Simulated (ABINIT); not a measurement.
Entries from a set of simulations; values are calculated unless marked as measured.

## C (Diamond): zero-point renormalisation of the gap

The structure is cubic, space group Fd-3m (No. 227). Conventional cell: a = 3.538 Å, b = 3.538 Å, c = 3.538 Å, α = 90.00°, β = 90.00°, γ = 90.00°. Nearest to C lie 4 C at 1.53 Å.

```
C
1.0
    -1.76886    0.00000    1.76886
     0.00000    1.76886    1.76886
    -1.76886    1.76886    0.00000
C
2
Cartesian
  -1.7689 1.7689 1.7689
  -0.8844 0.8844 0.8844
```

```yaml
method: DFT LDA, scalar-relativistic, plane waves, PseudoDojo norm-conserving pseudopotentials
program: ABINIT 10.8.3
settings_of_one_run: cutoff 37 Ha, 12×12×12 k-mesh, nonlocal form spherical harmonics, fixed occupations, tolvrs 1.00e-10, 4×4×4 q-mesh
notes: The program’s warnings: ASR/=0 not allowed with q/=0 => ASR reset to 0 locally 
. The base run prints -1.1 GPa, mostly the error of a finite basis; the relaxation, with a smoothed and higher cutoff, had brought the cell to rest. These are harmonic frequencies at zero temperature: anharmonic shifts and linewidths and thermal expansion are left out.
space_group_after_relaxation: Fd-3m
volume_per_atom: 5.53 Å³
highest_optical_zone_centre_mode_no_lo_to_term: 1322 cm⁻¹
mean_high_frequency_dielectric_constant: 5.71
q_mesh: 4×4×4
lowest_mode_on_the_q_mesh_acoustic_ones_at_the_zone_centre_apart: 411.7 cm⁻¹
zero_point_energy_per_atom: 183.7 meV
heat_capacity_at_300_k: 6.12 J/(mol atoms K)
vibrational_entropy_at_300_k: 2.36 J/(mol atoms K)
kohn_sham_gap_on_the_mesh: 4.20 eV
zero_point_shift_of_the_gap: -325 meV
shift_of_the_gap_at_300_k: -332 meV
imaginary_modes_on_the_q_mesh: none
```

Electron-phonon coupling alone, on the mass shell and without the expansion of the lattice, changes the 4.20 eV Kohn-Sham gap of C (Diamond) by -325 meV at 0 K and by -332 meV at 300 K, in the last sum; the other sums gave -357, -322 and -322 meV at 0 K. At the LDA level the optical modes of C (Diamond) at the zone centre lie at 1322 cm⁻¹.

Wall times in the study that this comes from, which may hold more runs than are used here (ABINIT, LDA, C, 2 atoms), on shared hosts:

| run | k-mesh | cutoff | q-mesh | fine q-mesh | hardware | runs | wall time |
| --- | --- | --- | --- | --- | --- | --- | --- |
| single point | 8×8×8 | 37 Ha | – | – | 16 MPI ranks of Arm Neoverse V2 | 1 | 1.4 s |
| relax cell and atoms | 12×12×12 | 46 Ha | – | – | 16 MPI ranks of Arm Neoverse V2 | 1 | 2.8 s |
| single point | 12×12×12 | 37 Ha | – | – | 16 MPI ranks of Arm Neoverse V2 | 1 | 1.6 s |
| non-self-consistent bands | 12×12×12 | 37 Ha | – | – | 16 MPI ranks of Arm Neoverse V2 | 1 | 1.6 s |
| zone-centre linear response | 12×12×12 | 37 Ha | – | – | 16 MPI ranks of Arm Neoverse V2 | 1 | 27 s |
| phonons by linear response | 12×12×12 | 37 Ha | 4×4×4 | – | 16 MPI ranks of Arm Neoverse V2 | 1 | 2.7 min |
| phonon dispersion | 12×12×12 | 37 Ha | 4×4×4 | – | 1 thread of Arm Neoverse V2 | 1 | 0.57 s |
| phonon density of states | 12×12×12 | 37 Ha | 4×4×4 | – | 1 thread of Arm Neoverse V2 | 1 | 2.5 s |
| zone-centre analysis | 12×12×12 | 37 Ha | – | – | 1 thread of Arm Neoverse V2 | 1 | 0.54 s |
| non-self-consistent bands | 24×24×24 | 37 Ha | – | – | 16 MPI ranks of Arm Neoverse V2 | 1 | 5.8 s |
| band edges against temperature | 24×24×24 | 37 Ha | 4×4×4 | 4×4×4 | 16 MPI ranks of Arm Neoverse V2 | 1 | 2.5 s |
| band edges against temperature | 24×24×24 | 37 Ha | 4×4×4 | 12×12×12 | 16 MPI ranks of Arm Neoverse V2 | 1 | 8.4 s |
| band edges against temperature | 24×24×24 | 37 Ha | 4×4×4 | 24×24×24 | 16 MPI ranks of Arm Neoverse V2 | 2 | 31 to 32 s each |

Each time is that of one step. Some steps read the files of earlier runs, which need not all be listed here.

[Host names and launcher messages were left out of these logs when they were recorded.]

[Logs are printed without paths, hosts, clocks, repeated set-up lines and the standing remarks that a program may print on its own settings, such as how far it seeks lower states.]

[Hosts, paths, dates, database ids (printed as entryN), source tags and the programs' standing remarks are cut or masked in the printed files.]
